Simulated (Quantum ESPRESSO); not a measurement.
Entries from a set of simulations; values are calculated unless marked as measured. Some values are withheld and marked by numbers in brackets.

```cif
data_mgbr2
_symmetry_space_group_name_H-M 'P 1'
_symmetry_Int_Tables_number 1
_cell_length_a 3.7719
_cell_length_b 3.7719
_cell_length_c 18.1300
_cell_angle_alpha 90.000
_cell_angle_beta 90.000
_cell_angle_gamma 120.000
_cell_volume 223.38
loop_
_atom_site_label
_atom_site_type_symbol
_atom_site_fract_x
_atom_site_fract_y
_atom_site_fract_z
_atom_site_occupancy
Br1 Br 0.33333 0.66667 0.58350 1
Mg2 Mg 0.00000 0.00000 0.50000 1
Br3 Br 0.66667 0.33333 0.41650 1
_calc_subject 'Angle-resolved view of monolayer T-MgBr2, strain -1 %'
_calc_method 'DFT, PBEsol, plane waves, ultrasoft GBRV pseudopotentials, scalar-relativistic'
_calc_program 'Quantum ESPRESSO 7.5'
_calc_settings_of_one_run 'cutoff 544.2 eV, 12×12×1 k-mesh, fd occupations, smearing width 0.02 eV, gbrv-pbesol-1.5, 20 bands, spectral half width 0.05 eV, supercell matrix ([1, 0, 0], [0, 1, 0], [0, 0, 1]), primitive lattice ([3.7719, 0.0, 0.0], [-1.88595, 3.26656, 0.0], [0.0, 0.0, 18.129999]) Å, weights of the smooth orbitals' plane-wave coefficients, renormalised'
_calc_notes 'The affinity uses the Kohn–Sham gap, which is too small, so the true affinity is lower and the true ionisation potential usually higher.'
_calc_ionisation_potential '[2]'
_calc_electron_affinity_kohn_sham '[1]'
```

Fill in the bracketed values.

[1] electron affinity (Kohn–Sham) (MgBr2): 2.40 eV. The valence top of monolayer T-MgBr2, strain -1 % lies 7.27 eV below the vacuum and the lowest empty level 2.40 eV.
[2] ionisation potential (MgBr2): 7.27 eV. The valence top of monolayer T-MgBr2, strain -1 % lies 7.27 eV below the vacuum and the lowest empty level 2.40 eV.

Wall times in the study that this comes from, which may hold more runs than are used here (MgBr2, 3 atoms, cutoff 544.2 eV), on shared hosts:

| program | run | level | k-mesh | hardware | wall time |
| --- | --- | --- | --- | --- | --- |
| Quantum ESPRESSO's pw.x | relaxation of atoms | PBEsol+D3(BJ) | 6×6×1 | 4 MPI ranks of Arm Neoverse V1 | 74 s |
| Quantum ESPRESSO's pw.x | SCF | PBEsol | 12×12×1 | 4 MPI ranks of Arm Neoverse V1 | 29 s |
| Quantum ESPRESSO's pp.x and average.x | post-processing | PBEsol | 12×12×1 | 1 thread of Arm Neoverse V1 | 2.1 s |
| Quantum ESPRESSO's pw.x | bands at fixed density | PBEsol | – | 4 MPI ranks of Arm Neoverse V1 | 54 s |

Each time is that of one step. Some steps read the files of earlier runs, which need not all be listed here.

[Logs are printed without paths, hosts, clocks, repeated set-up lines and the standing remarks that a program may print on its own settings, such as how far it seeks lower states.]

[Hosts, paths, dates, database ids (printed as entryN), source tags and the programs' standing remarks are cut or masked in the printed files.]

[Maps of the electrostatic potential energy from the unnamed code leave out the sawtooth potential of an applied field or a dipole correction, so their vacuum need not be flat; work functions include it.]
